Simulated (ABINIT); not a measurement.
**Mg2Ge (Fm-3m): changed settings of a GW run in ABINIT**

A base run on Mg2Ge (Fm-3m), then changed inputs.

Main program and level: ABINIT 10.8.3; PBE and many-body steps on it, plane waves.

Report form: the programs' logs are mostly left out.

The database entry behind the starting cell differs from later determinations by our own check (0.1 to 0.3 % short, probably kX units), so it need not match the best structure at ambient conditions.

## (1) Set-up

It takes space group Fm-3m (No. 225, cubic). Conventional cell: a = 6.378 Å, b = 6.378 Å, c = 6.378 Å, α = 90.00°, β = 90.00°, γ = 90.00°. Nearest to Mg lie 4 Ge at 2.76 Å. Nearest to Ge lie 8 Mg at 2.76 Å. Farther neighbours are not listed.

As a file:

```cif
data_structure
_symmetry_space_group_name_H-M 'Fm-3m'
_symmetry_Int_Tables_number 225
_cell_length_a 6.3780
_cell_length_b 6.3780
_cell_length_c 6.3780
_cell_angle_alpha 90.000
_cell_angle_beta 90.000
_cell_angle_gamma 90.000
_cell_volume 259.45
loop_
_atom_site_label
_atom_site_type_symbol
_atom_site_symmetry_multiplicity
_atom_site_Wyckoff_symbol
_atom_site_fract_x
_atom_site_fract_y
_atom_site_fract_z
_atom_site_occupancy
Mg1 Mg 8 c 0.25000 0.75000 0.75000 1
Ge1 Ge 4 a 0.00000 0.00000 0.00000 1
```

The cell and positions come from the Crystallography Open Database and are kept as given unless a step says otherwise.

## (2) Screening, 4×4×4 mesh, 107 bands, screening to 136.1 eV

This step: ABINIT 10.8.3; RPA screening on PBE, plane waves, norm-conserving pseudopotentials.

The RPA dielectric matrix is built and inverted for each q.

The input, run.abi:

```
acell 3*1.0 Angstrom
rprim 
  -0.000000000000 3.189000000000 3.189000000000
  3.189000000000 -0.000000000000 3.189000000000
  3.189000000000 3.189000000000 -0.000000000000
ntypat 2
znucl 12 32
natom 3
typat 1 1 2
xred 
  0.250000000000 0.250000000000 0.250000000000
  0.750000000000 0.750000000000 0.750000000000
  0.000000000000 0.000000000000 0.000000000000
pp_dirpath "pseudos"
pseudos "Mg.upf, Ge.upf"
ecut 56
ngkpt 4 4 4
nshiftk 1
shiftk 0 0 0
kptopt 1
chksymbreak 0
istwfk *1
occopt 1
irdwfk 1
optdriver 3
nband 107
ecuteps 5
inclvkb 2
awtr 1
symchi 1
indata_prefix "in"
outdata_prefix "out"
tmpdata_prefix "tmp"
```

The run is started by

```console
> OMP_NUM_THREADS=1 mpirun -n 8 abinit run.abi > log
```

Elapsed: 28 s, on 8 MPI ranks of AMD EPYC 9R45, shared host; peak memory 3.5 GiB.

This step gave:

```
ε∞ with local fields, on this mesh, along the program's q direction : 37.32
the same without local fields                                       : 41.96
plasma frequency                                                    : 29.88 eV
plane waves in the screening matrix                                 : 259
```

Local fields lower ε∞ by 11 %.

## (3) Base

The self-energy is evaluated for the states that the input lists, and the levels follow from it, in one-shot runs by the linearised quasiparticle equation.

This step: G0W0 on PBE, plane waves, norm-conserving pseudopotentials.

run.abi, as its differences from that of step 2:

```diff
@@ -24,8 +24,17 @@
 irdwfk 1
-optdriver 3
+optdriver 4
 nband 107
+gwcalctyp 0
+ecutsigx 56
+symsigma 1
+nkptgw 2
+kptgw 
+  0.0000000000 0.0000000000 0.0000000000
+  0.5000000000 0.5000000000 0.0000000000
+bdgw 
+  19 25
+  20 23
 ecuteps 5
-inclvkb 2
-awtr 1
-symchi 1
+irdscr 1
+ppmodel 1
 indata_prefix "in"
```

The job ended after 7.2 s (8 MPI ranks; peak memory 2.6 GiB; 56 s of CPU time).

This step gave:

| Property | Result |
| --- | --- |
| G0W0 gap on the points computed | 0.4010 eV |
| starting gap on the mesh | 0.1350 eV |
| k of the valence top | 0, 0, 0 |
| k of the conduction bottom | 0.5, 0.5, 0 |
| Z at the valence top | 0.776 |
| Z at the conduction bottom | 0.789 |
| least direct G0W0 gap on the computed points | 1.602 eV |

The gap on the mesh goes from 0.13 eV to 0.40 eV, a correction of +0.27 eV.

## (4) Broadening of the poles

run.abi, as its differences from that of step 3:

```diff
@@ -39,2 +39,3 @@
 ppmodel 1
+zcut 0.5 eV
 indata_prefix "in"
```

Run time: 7.3 s. Hardware: 8 MPI ranks; peak memory 2.6 GiB; 57 s of CPU time.

Numbers from this step:

```
G0W0 gap on the points computed              : 0.4010 eV
starting gap on the mesh                     : 0.1350 eV
k of the valence top                         : 0, 0, 0
k of the conduction bottom                   : 0.5, 0.5, 0
Z at the valence top                         : 0.776
Z at the conduction bottom                   : 0.789
least direct G0W0 gap on the computed points : 1.602 eV
```

Against G0W0 in ABINIT (4×4×4 mesh, 107 bands, screening to 136.1 eV, Godby-Needs plasmon pole), the gap moves by +0.000 eV.

## (5) Exchange cutoff

run.abi, as its differences from that of step 4:

```diff
@@ -27,3 +27,3 @@
 gwcalctyp 0
-ecutsigx 56
+ecutsigx 112
 symsigma 1
@@ -39,3 +39,2 @@
 ppmodel 1
-zcut 0.5 eV
 indata_prefix "in"
```

Elapsed: 8.9 s, on 8 MPI ranks; peak memory 3 GiB; 70 s of CPU time.

This step gave:

* G0W0 gap on the points computed: 0.4050 eV
* starting gap on the mesh: 0.1350 eV
* k of the valence top: 0, 0, 0
* k of the conduction bottom: 0.5, 0.5, 0
* Z at the valence top: 0.776
* Z at the conduction bottom: 0.789
* least direct G0W0 gap on the computed points: 1.607 eV

## (6) Fewer bands in the self-energy

run.abi, as its differences from that of step 5:

```diff
@@ -25,5 +25,5 @@
 optdriver 4
-nband 107
+nband 31
 gwcalctyp 0
-ecutsigx 112
+ecutsigx 56
 symsigma 1
```

Wall time 4.6 s (8 MPI ranks); peak memory 3 GiB; 35 s of CPU time.

Numbers from this step:

| Item | Value |
| --- | --- |
| G0W0 gap on the points computed | 0.01400 eV |
| starting gap on the mesh | 0.1350 eV |
| k of the valence top | 0, 0, 0 |
| k of the conduction bottom | 0.5, 0.5, 0 |
| Z at the valence top | 0.793 |
| Z at the conduction bottom | 0.801 |
| least direct G0W0 gap on the computed points | 1.444 eV |

## (7) Smaller part of the screening matrix

run.abi, as its differences from that of step 6:

```diff
@@ -25,3 +25,3 @@
 optdriver 4
-nband 31
+nband 107
 gwcalctyp 0
@@ -36,3 +36,3 @@
   20 23
-ecuteps 5
+ecuteps 1.2
 irdscr 1
```

Wall time 3.8 s (8 MPI ranks); peak memory 2.8 GiB.

Numbers from this step:

```yaml
g0w0_gap_on_the_points_computed: 0.1180 eV
starting_gap_on_the_mesh: 0.1350 eV
k_of_the_valence_top: 0, 0, 0
k_of_the_conduction_bottom: 0.5, 0.5, 0
z_at_the_valence_top: 0.785
z_at_the_conduction_bottom: 0.791
least_direct_g0w0_gap_on_the_computed_points: 1.394 eV
```

## (8) Screening cutoff above the file's

run.abi, as its differences from that of step 7:

```diff
@@ -36,3 +36,3 @@
   20 23
-ecuteps 1.2
+ecuteps 20
 irdscr 1
```

The job ended after 7.2 s (8 MPI ranks; peak memory 2.8 GiB; 56 s of CPU time).

The run ended normally, though the input holds a fault or crude settings.

The fault put into this input: screening cutoff above the file's. It printed a gap of 0.40 eV, the value of the sound run: the program fell back on what its files hold, so an unchanged gap is no proof of convergence.

## (9) Point off the mesh

run.abi, as its differences from that of step 8:

```diff
@@ -29,10 +29,8 @@
 symsigma 1
-nkptgw 2
+nkptgw 1
 kptgw 
-  0.0000000000 0.0000000000 0.0000000000
-  0.5000000000 0.5000000000 0.0000000000
+  0.137 0.291 0
 bdgw 
-  19 25
-  20 23
-ecuteps 20
+  21 22
+ecuteps 5
 irdscr 1
```

It took 1.6 s on 8 MPI ranks; peak memory 0.06 GiB.

The run stopped with an error after 1.6 s.

The program's words: k-point [ 1.3700E-01,  2.9100E-01,  0.0000E+00]  not in the list of k points treated in the preparatory SCF run. Change kptgw, or shiftk of previous run.

The fault put into this input: point off the mesh.

## (10) The runs together

Times are wall times on 8 MPI ranks of AMD EPYC 9R45, shared host, good to a factor of about two. A run's time includes the screening step that it read.

```csv
run,mesh,bands,screening cutoff (eV),DFT gap (eV),gap on the mesh (eV),direct (eV),ε∞ used,time
base,4×4×4,107,136.1,0.135,0.401,1.602,37.32,36 s
broadening of the poles,4×4×4,107,136.1,0.135,0.401,1.602,37.32,36 s
exchange cutoff,4×4×4,107,136.1,0.135,0.405,1.607,37.32,37 s
fewer bands in the self-energy,4×4×4,31,136.1,0.135,0.014,1.444,37.32,33 s
smaller part of the screening matrix,4×4×4,107,32.7,0.135,0.118,1.394,37.32,32 s
```

## (11) Summary of results

| Property | Result |
| --- | --- |
| base | 0.401 eV |
| broadening of the poles | 0.401 eV |
| exchange cutoff | 0.405 eV |
| fewer bands in the self-energy | 0.014 eV |
| smaller part of the screening matrix | 0.118 eV |
| known limits | not at the basis limit; mesh may overstate the screening; no spin-orbit coupling; coarse k mesh |

**Reading.** Broadening of the poles: no change against base (keys changed: zcut). Exchange cutoff: +0.004 eV against base (keys changed: ecutsigx). Fewer bands in the self-energy: −0.387 eV against base (keys changed: nband). Smaller part of the screening matrix: −0.283 eV against base (keys changed: ecuteps). Bands and cutoff are finite, so the gap is not at the basis limit. The miss can reach some tenths of an eV and take either sign; the mesh is an error of its own. In the G0W0 runs levels were corrected at 2 k points alone, so a gap called «on the mesh» is the least over those, and an edge elsewhere would be missed. The 4×4×4 mesh is coarse for this cell, which bears on the long-range parts of exchange and screening. For the PBE start: The RPA ε∞ on this mesh reaches over 25; with a narrow direct gap a coarse mesh can overstate it, and the correction is then too small. The many-body steps are scalar-relativistic: spin-orbit coupling is not in them.

[Paths, hosts, dates, memory and timing lines, banners, echoed tables and standing remarks are left out of the program output.]

[Logs are printed without paths, hosts, clocks, repeated set-up lines and the standing remarks that a program may print on its own settings, such as how far it seeks lower states.]

[Runs of the session that timed out or met a known fault of the program may be left out.]

[Hosts, paths, dates, database ids (printed as entryN), source tags and the programs' standing remarks are cut or masked in the printed files.]

[G0W0 gaps are taken among the corrected bands and points alone; a level outside them can change the order at an edge.]

[Where the unnamed code stands beside ABINIT at settings called matched, ABINIT's density can come from a denser mesh and the files from another edition; pairs whose starting gaps differed by over 0.03 eV were left out, so agreement reads better than it is.]
